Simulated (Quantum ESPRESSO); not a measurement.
## BaO: pressure against volume, fitted and tested on a withheld row

The database entry behind the starting cell differs from later determinations by our own check (about 0.7 % short), so it need not match the best structure at ambient conditions.

System: BaO, 1 Ba and 1 O in the cell, space group Fm-3m. From the study “BaO (Fm-3m): a volume series of phonon spectra”.

Method: DFT LDA, scalar-relativistic, plane waves, GBRV ultrasoft pseudopotentials (Quantum ESPRESSO 7.5). Settings shared by all rows: cutoff 45 Ry, 8×8×8 k-mesh, fixed occupations, SCF threshold 1.00e-12 Ry. The q-mesh is coarse, and the expansion can converge slowly with it.

Each row is one run; the cell is scaled evenly and the fractional positions agree within 0.0002.

The table, with one value held back (times on 8 MPI ranks of Arm Neoverse V1, shared host):

```tsv
volume (Å³/atom)	pressure (GPa)	time
19.718	2.825	3 s
20.023	1.357	3.5 s
20.328	0.008	3 s
20.632	-1.231	3.1 s
20.937	-2.369	3.3 s
21.242	?	3.3 s
21.547	-4.374	3.4 s
```

Choose a law, fit it, and give the withheld pressure (volume = 21.242 Å³/atom).

**Law.** The bulk modulus is B = −dP/d ln V, and it changes with volume, so the pressure is fitted as a parabola in u = ln(V/20.632). In symbols, P = c0 + c1 u + c2 u², with pressure in GPa.

**Fit.** Least squares on 6 rows gives c0 = -1.23065, c1 = -80.7336 and c2 = 192.135.

```tsv
volume (Å³/atom)	u	computed	fit	computed − fit
19.718	-0.045311	2.825	2.8220	0.0030
20.023	-0.029962	1.357	1.3607	-0.0037
20.328	-0.014844	0.008	0.0101	-0.0021
20.632	0	-1.231	-1.2307	-0.0004
20.937	0.014675	-2.369	-2.3740	0.0050
21.547	0.043393	-4.374	-4.3722	-0.0018
```

At V = 20.632, where u = 0, the slope gives B = −dP/d ln V = 80.7 GPa. The fit crosses zero pressure at u = -0.0147, V = 20.33 Å³/atom.

**Prediction.** At volume = 21.242 Å³/atom, u = 0.029137, so the law predicts -3.4199 GPa. The computed value is -3.414 GPa, 0.0059 above the prediction (0.2 % of it). The row lies between fitted rows, so this is an interpolation. The miss is 1.9 times the rms residual of the fit, 0.0031.

[Logs are printed without paths, hosts, clocks, repeated set-up lines and the standing remarks that a program may print on its own settings, such as how far it seeks lower states.]

[Hosts, paths, dates, database ids (printed as entryN), source tags and the programs' standing remarks are cut or masked in the printed files.]

[A step with changed settings may run another functional than the one named; its input shows which.]
